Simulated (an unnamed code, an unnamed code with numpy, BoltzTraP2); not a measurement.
## AlN: deformation potentials from strained cells

Wanted: volume and shear deformation potentials of AlN, with elastic constants from the same runs. The cell was relaxed beforehand at this level; its volume lies 4.2 % under that of the starting entry.

Method: DFT LDA, scalar-relativistic, plane waves, PAW, in the unnamed code.

Report form: the programs' logs are mostly left out.

## (1) Set-up

The structure is cubic, space group Fm-3m (No. 225). Conventional cell: a = 4.011 Å, b = 4.011 Å, c = 4.011 Å, α = 90.00°, β = 90.00°, γ = 90.00°. Nearest to Al lie 6 N at 2.01 Å. Nearest to N lie 6 Al at 2.01 Å. Farther neighbours and most contacts between anions are not listed.

Structure file:

```cif
data_structure
_symmetry_space_group_name_H-M 'Fm-3m'
_symmetry_Int_Tables_number 225
_cell_length_a 4.0109
_cell_length_b 4.0109
_cell_length_c 4.0109
_cell_angle_alpha 90.000
_cell_angle_beta 90.000
_cell_angle_gamma 90.000
_cell_volume 64.53
loop_
_atom_site_label
_atom_site_type_symbol
_atom_site_symmetry_multiplicity
_atom_site_Wyckoff_symbol
_atom_site_fract_x
_atom_site_fract_y
_atom_site_fract_z
_atom_site_occupancy
Al1 Al 4 b 0.50000 0.00000 0.00000 1
N1 N 4 a 0.00000 0.00000 0.00000 1
```

## (2) Tighter thresholds

The runs that follow take small differences, which need a base closer to rest than an ordinary relaxation gives.

input.yaml reads:

```yaml
crystal:
  lattice:
    - [0.0, 2.0054623726, 2.0054623726]
    - [2.0054623726, 0.0, 2.0054623726]
    - [2.0054623726, 2.0054623726, 0.0]
  atoms:
    - { symbol: Al, position: [0.5, 0.5, 0.5] }
    - { symbol: "N", position: [0.0, 0.0, 0.0] }
kpoints:
  mp_grid: { grid: [10, 10, 10] }
hamiltonian:
  xc: lda
scf:
  occupations: { method: fixed }
output:
  forces: true
  stress: true
  eigenvalues: true
relax:
  adjacent_minimum: "off"
  f_tol: 0.001
  max_steps: 60
  cell: { stress_tol: 0.01 }
```

Run with:

```console
$ dft run input.yaml --threads 2 --pin off --max-ram 5120MiB --backend cpu --events-out ev --progress --plain --runs-dir out
```

The job ended after 0.65 s (2 threads of Arm Neoverse V2, shared host; peak memory 0.25 GiB).

Little changed from the start: no atom moved by 0.005 Å and no cell edge by 0.1 %.

This step gave:

```
free energy                         : -889.6627 eV
pressure                            : 0.005022 GPa
energy per atom                     : -444.8314 eV
volume per atom                     : 8.066 Å³
VBM k                               : 0, 0, 0
CBM k                               : 0, -0.5, -0.5
gap on the ground-state mesh        : 4.708 eV
direct gap on the ground-state mesh : 6.104 eV
```

## (3) Curvature at the band edges

The curvature is taken from levels at small steps around each extremum, in 13 directions and at two step lengths.

input.yaml, the sections that differ from step 2:

```yaml
scf:
  occupations: { method: gaussian, width: 0.01 }
  n_extra_bands: 8
output:
  eigenvalues: true
  eigenstates:
    kpoints:
      - [0.0, -0.5, -0.5]
      - [0.0, -0.497446566, -0.497446566]
      - [0.002553434, -0.5, -0.497446566]
      - [0.002553434, -0.497446566, -0.5]
      - [0.00180555, -0.49819445, -0.496388899]
      - [-0.00180555, -0.49819445, -0.5]
      - [0.00180555, -0.496388899, -0.49819445]
      - [-0.00180555, -0.5, -0.49819445]
      [... 98 more points cut here ...]
checkpoint:
  read: start.run
  write: ck
  compress: false
  write_wavefunctions: false
  write_every: 100000
# crystal, kpoints, hamiltonian: as in step 2
# relax: removed
```

The job ended after 0.74 s (2 threads; peak memory 0.23 GiB).

Numbers from this step:

- gap: 4.708 eV
- least direct gap at the extrema: 6.104 eV

Principal masses from central differences at 0.008 and 0.03 1/Å; none where several bands meet, where no mass tensor could be fitted or where the gap at the point is too small for a parabola. Band extrema:

```csv
band,point,k1,k2,k3,valleys in the zone,degeneracy,E - E_VBM (eV),direct gap there (eV),m1 (m_e),m2 (m_e),m3 (m_e),DOS mass of one valley (m_e),conductivity mass (m_e),non-parabolicity (1/eV)
conduction,X,0,-0.5,-0.5,3,1,4.708,7.577,0.341,0.341,0.588,0.409,0.397,-
valence,Γ,0,0,0,1,3,0,6.104,-,-,-,-,-,-
```

The refined gap is 4.708 eV, within a few meV of the value on the ground-state mesh. The valence top is threefold here, which spin–orbit coupling would split.

## (4) Strained cell: uniform, +0.5 %

Uniform scaling of the cell gives the volume potentials and the stiffness against it.

The cell differs from the one that the last finished run ended in (a 2.836 → 2.850 Å, b 2.836 → 2.850 Å, c 2.836 → 2.850 Å).

input.yaml reads:

```yaml
crystal:
  lattice:
    - [0.0, 2.0154896845, 2.0154896845]
    - [2.0154896845, 0.0, 2.0154896845]
    - [2.0154896845, 2.0154896845, 0.0]
  atoms:
    - { symbol: Al, position: [0.5, 0.5, 0.5] }
    - { symbol: "N", position: [0.0, 0.0, 0.0] }
kpoints:
  mp_grid: { grid: [8, 8, 8] }
hamiltonian:
  xc: lda
scf:
  occupations: { method: gaussian, width: 0.01 }
  n_extra_bands: 8
output:
  forces: true
  stress: true
  eigenvalues: true
  eigenstates:
    kpoints: [[0.0, 0.5, 0.5], [0.5, 0.0, 0.5], [0.5, 0.5, 0.0], [0.0, 0.0, 0.0]]
  write_potential: true
  volumetric_format: npy
```

Run time: 0.9 s. Hardware: 2 threads; peak memory 0.23 GiB.

From the run's Fermi level; bands 1 to 4 are filled. Levels at the listed points:

```csv
k1,k2,k3,band 2 (eV),band 3 (eV),band 4 (eV),band 5 (eV),band 6 (eV),band 7 (eV)
0,0.5,0.5,-9.737,-5.112,-5.112,2.28,2.897,11.73
0.5,0,0.5,-9.737,-5.112,-5.112,2.28,2.897,11.73
0.5,0.5,0,-9.737,-5.112,-5.112,2.28,2.897,11.73
0,0,0,-2.28,-2.28,-2.28,3.604,9.718,9.718
```

The pressure is -4.02 GPa.

The run ends at a pressure of -4.02 GPa.

## (5) Strained cell: uniform, -0.5 %

The same strain reversed: the difference of the two runs gives the linear term.

The cell differs from the one that the last finished run ended in (a 2.850 → 2.822 Å, b 2.850 → 2.822 Å, c 2.850 → 2.822 Å).

Changes to input.yaml since step 4:

```diff
@@ -2,5 +2,5 @@
   lattice:
-    - [0.0, 2.0154896845, 2.0154896845]
-    - [2.0154896845, 0.0, 2.0154896845]
-    - [2.0154896845, 2.0154896845, 0.0]
+    - [0.0, 1.9954350607, 1.9954350607]
+    - [1.9954350607, 0.0, 1.9954350607]
+    - [1.9954350607, 1.9954350607, 0.0]
   atoms:
```

Run time: 0.42 s. Hardware: 2 threads; peak memory 0.24 GiB; 0.68 s of CPU time.

From the run's Fermi level; bands 1 to 4 are filled. Levels at the listed points:

```csv
k1,k2,k3,band 2 (eV),band 3 (eV),band 4 (eV),band 5 (eV),band 6 (eV),band 7 (eV)
0,0.5,0.5,-10.09,-5.338,-5.338,2.428,2.695,11.96
0.5,0,0.5,-10.09,-5.338,-5.338,2.428,2.695,11.96
0.5,0.5,0,-10.09,-5.338,-5.338,2.428,2.695,11.96
0,0,0,-2.428,-2.428,-2.428,3.9,9.662,9.662
```

The pressure is 4.30 GPa.

The run ends at a pressure of 4.30 GPa.

## (6) Strained cell: along z, +0.5 %

A stretch along z lowers the symmetry: it can split degenerate edges and shift valleys on the z axis against those on x and y.

The cell differs from the one that the last finished run ended in (a 2.822 → 2.843 Å, b 2.822 → 2.843 Å, c 2.822 → 2.836 Å).

Changes to input.yaml since step 5:

```diff
@@ -2,5 +2,5 @@
   lattice:
-    - [0.0, 1.9954350607, 1.9954350607]
-    - [1.9954350607, 0.0, 1.9954350607]
-    - [1.9954350607, 1.9954350607, 0.0]
+    - [0.0, 2.0054623726, 2.0154896845]
+    - [2.0054623726, 0.0, 2.0154896845]
+    - [2.0054623726, 2.0054623726, 0.0]
   atoms:
```

It took 0.58 s on 2 threads; peak memory 0.24 GiB; 1 s of CPU time.

From the run's Fermi level; bands 1 to 4 are filled. Levels at the listed points:

```csv
k1,k2,k3,band 2 (eV),band 3 (eV),band 4 (eV),band 5 (eV),band 6 (eV),band 7 (eV)
0,0.5,0.5,-9.85,-5.234,-5.171,2.309,2.811,11.82
0.5,0,0.5,-9.85,-5.234,-5.171,2.309,2.811,11.82
0.5,0.5,0,-9.873,-5.165,-5.165,2.359,2.859,11.76
0,0,0,-2.345,-2.345,-2.309,3.697,9.652,9.719
```

At this level the gap is 4.62 eV on the k-mesh of the self-consistent run, which can miss the band edges.

## (7) Strained cell: along z, -0.5 %

The cell differs from the one that the last finished run ended in (a 2.843 → 2.829 Å, b 2.843 → 2.829 Å, γ 59.8 → 60.2°).

Changes to input.yaml since step 6:

```diff
@@ -2,4 +2,4 @@
   lattice:
-    - [0.0, 2.0054623726, 2.0154896845]
-    - [2.0054623726, 0.0, 2.0154896845]
+    - [0.0, 2.0054623726, 1.9954350607]
+    - [2.0054623726, 0.0, 1.9954350607]
     - [2.0054623726, 2.0054623726, 0.0]
```

Run time: 0.58 s. Hardware: 2 threads; peak memory 0.24 GiB; 1 s of CPU time.

From the run's Fermi level; bands 1 to 4 are filled. Levels at the listed points:

```csv
k1,k2,k3,band 2 (eV),band 3 (eV),band 4 (eV),band 5 (eV),band 6 (eV),band 7 (eV)
0,0.5,0.5,-9.969,-5.27,-5.205,2.406,2.79,11.87
0.5,0,0.5,-9.969,-5.27,-5.205,2.406,2.79,11.87
0.5,0.5,0,-9.944,-5.276,-5.276,2.356,2.741,11.94
0,0,0,-2.392,-2.356,-2.356,3.81,9.669,9.669
```

The run ends at a pressure of 1.42 GPa.

## (8) Strained cell: shear along [111], +0.5 %

A shear along [111] gives the trigonal potential and C44.

The cell differs from the one that the last finished run ended in (a 2.829 → 2.850 Å, b 2.829 → 2.850 Å, c 2.836 → 2.850 Å, α 59.9 → 59.3°, β 59.9 → 59.3°, γ 60.2 → 59.3°).

input.yaml, the sections that differ from step 7:

```yaml
crystal:
  lattice:
    - [0.0200546237, 2.0154896845, 2.0154896845]
    - [2.0154896845, 0.0200546237, 2.0154896845]
    - [2.0154896845, 2.0154896845, 0.0200546237]
  atoms:
    - { symbol: Al, position: [0.5, 0.5, 0.5] }
    - { symbol: "N", position: [0.0, 0.0, 0.0] }
# kpoints, hamiltonian, scf, output: as in step 7
```

The job ended after 0.66 s (2 threads; peak memory 0.24 GiB; 1.1 s of CPU time).

From the run's Fermi level; bands 1 to 4 are filled. Levels at the listed points:

```csv
k1,k2,k3,band 2 (eV),band 3 (eV),band 4 (eV),band 5 (eV),band 6 (eV),band 7 (eV)
0,0.5,0.5,-9.921,-5.339,-5.125,2.29,2.844,11.82
0.5,0,0.5,-9.921,-5.339,-5.125,2.29,2.844,11.82
0.5,0.5,0,-9.921,-5.339,-5.125,2.29,2.844,11.82
0,0,0,-2.508,-2.29,-2.29,3.729,9.394,9.835
```

The run ends at a pressure of 0.05 GPa.

## (9) Strained cell: shear along [111], -0.5 %

The cell differs from the one that the last finished run ended in (a 2.850 → 2.822 Å, b 2.850 → 2.822 Å, c 2.850 → 2.822 Å, α 59.3 → 60.7°, β 59.3 → 60.7°, γ 59.3 → 60.7°).

input.yaml, the sections that differ from step 8:

```yaml
crystal:
  lattice:
    - [-0.0200546237, 1.9954350607, 1.9954350607]
    - [1.9954350607, -0.0200546237, 1.9954350607]
    - [1.9954350607, 1.9954350607, -0.0200546237]
  atoms:
    - { symbol: Al, position: [0.5, 0.5, 0.5] }
    - { symbol: "N", position: [0.0, 0.0, 0.0] }
# kpoints, hamiltonian, scf, output: as in step 8
```

Wall time 0.6 s (2 threads); peak memory 0.25 GiB; 1 s of CPU time.

From the run's Fermi level; bands 1 to 4 are filled. Levels at the listed points:

```csv
k1,k2,k3,band 2 (eV),band 3 (eV),band 4 (eV),band 5 (eV),band 6 (eV),band 7 (eV)
0,0.5,0.5,-9.955,-5.373,-5.158,2.256,2.811,11.79
0.5,0,0.5,-9.955,-5.373,-5.158,2.256,2.811,11.79
0.5,0.5,0,-9.955,-5.373,-5.158,2.256,2.811,11.79
0,0,0,-2.466,-2.466,-2.256,3.697,9.494,9.494
```

The run ends at a pressure of 0.04 GPa.

## (10) Deformation potentials

Levels of different cells share no zero. Differences between bands need none; single edges are taken against the potential at the nuclei.

This step: DFT LDA, scalar-relativistic, plane waves, PAW (unnamed code with numpy post-processing).

Numbers from this step:

* bulk modulus: 277.7 GPa
* conduction volume potential: -8.094 eV, from the electrostatic potential at the nuclei
* valence volume potential: 1.738 eV, from the electrostatic potential at the nuclei
* C11: 482.2 GPa
* C12: 175.4 GPa
* C44: 326.5 GPa
* shear deformation potential b: 2.408 eV (Bir-Pikus, valence band at Γ)
* shear deformation potential d: -8.24 eV (Bir-Pikus, valence band at Γ)
* Ξu of the X valleys: 9.931 eV, Herring-Vogt Xi_u of that conduction valley
* effective acoustic potentials: 10.3, 9.95 eV, electrons and holes, as the scattering model takes them: the volume part, with a shear part where a uniaxial potential or b and d were obtained; below cubic symmetry the r.m.s. over the strain directions that were run, each counted once
* volume deformation potential of the gap: -9.832 eV, dE_gap/dlnV
* pressure coefficient of the gap: 35.4 meV/GPa

Central differences at +-0.005; hydro per unit volume strain; trig: xy = yz = xz; mean over a degenerate set; potential at the nuclei: smooth potential under a Gaussian of 0.2 Å, mean over atoms; neither reference gives absolute potentials. Deformation, by row:

```csv
strain,band,point,kx (Å⁻¹),ky (Å⁻¹),kz (Å⁻¹),"dE/d(strain), from the electrostatic potential at the nuclei (eV)",the same from the deepest semicore band (eV),lowest branch less the mean (eV),highest branch less the mean (eV)
hydro,conduction,X,-1.567,0,0,-8.094,-,-,-
hydro,valence,Γ,0,0,0,1.738,-,0,0
zz,conduction,X,-1.567,0,0,-11.4,-,-,-
zz,conduction,X,0,0,-1.567,-1.474,-,-,-
zz,valence,Γ,0,0,0,1.738,-,-2.408,4.816
trig,conduction,X,-1.567,0,0,0.052,-,-,-
trig,valence,Γ,0,0,0,0.002,-,-28.54,14.27
```

One per cent more volume, by uniform scaling, moves the gap of 4.71 eV by -98 meV.

## (11) Results

```
bulk modulus                            : 277.7 GPa
conduction volume potential             : -8.094 eV, from the electrostatic potential at the nuclei
valence volume potential                : 1.738 eV, from the electrostatic potential at the nuclei
C11                                     : 482.2 GPa
C12                                     : 175.4 GPa
C44                                     : 326.5 GPa
shear deformation potential b           : 2.408 eV (Bir-Pikus, valence band at Γ)
shear deformation potential d           : -8.24 eV (Bir-Pikus, valence band at Γ)
Ξu of the X valleys                     : 9.931 eV, Herring-Vogt Xi_u of that conduction valley
effective acoustic potentials           : 10.3, 9.95 eV, electrons and holes, as the scattering model takes them: the volume part, with a shear part where a uniaxial potential or b and d were obtained; below cubic symmetry the r.m.s. over the strain directions that were run, each counted once
volume deformation potential of the gap : -9.832 eV, dE_gap/dlnV
pressure coefficient of the gap         : 35.4 meV/GPa
```

In words: The gap changes by -9.83 eV per unit of uniform volume strain, and by 35 meV per GPa of hydrostatic pressure. Uniform shrinking of the cell opens the gap. A stretch along a cube axis splits the equivalent conduction valleys, which repopulates them and changes the conductivity mass. Differences between bands need no reference. Shifts of a single edge depend on the reference, and the one used here is not absolute. Without spin–orbit coupling the valence top is threefold; the coupling would split off one band and change the heavy-hole masses.

[Launcher and loader lines and one remark on files are left out of these logs.]

[Logs are printed without paths, hosts, clocks, repeated set-up lines and the standing remarks that a program may print on its own settings, such as how far it seeks lower states.]

[Hosts, paths, dates, database ids (printed as entryN), source tags and the programs' standing remarks are cut or masked in the printed files.]
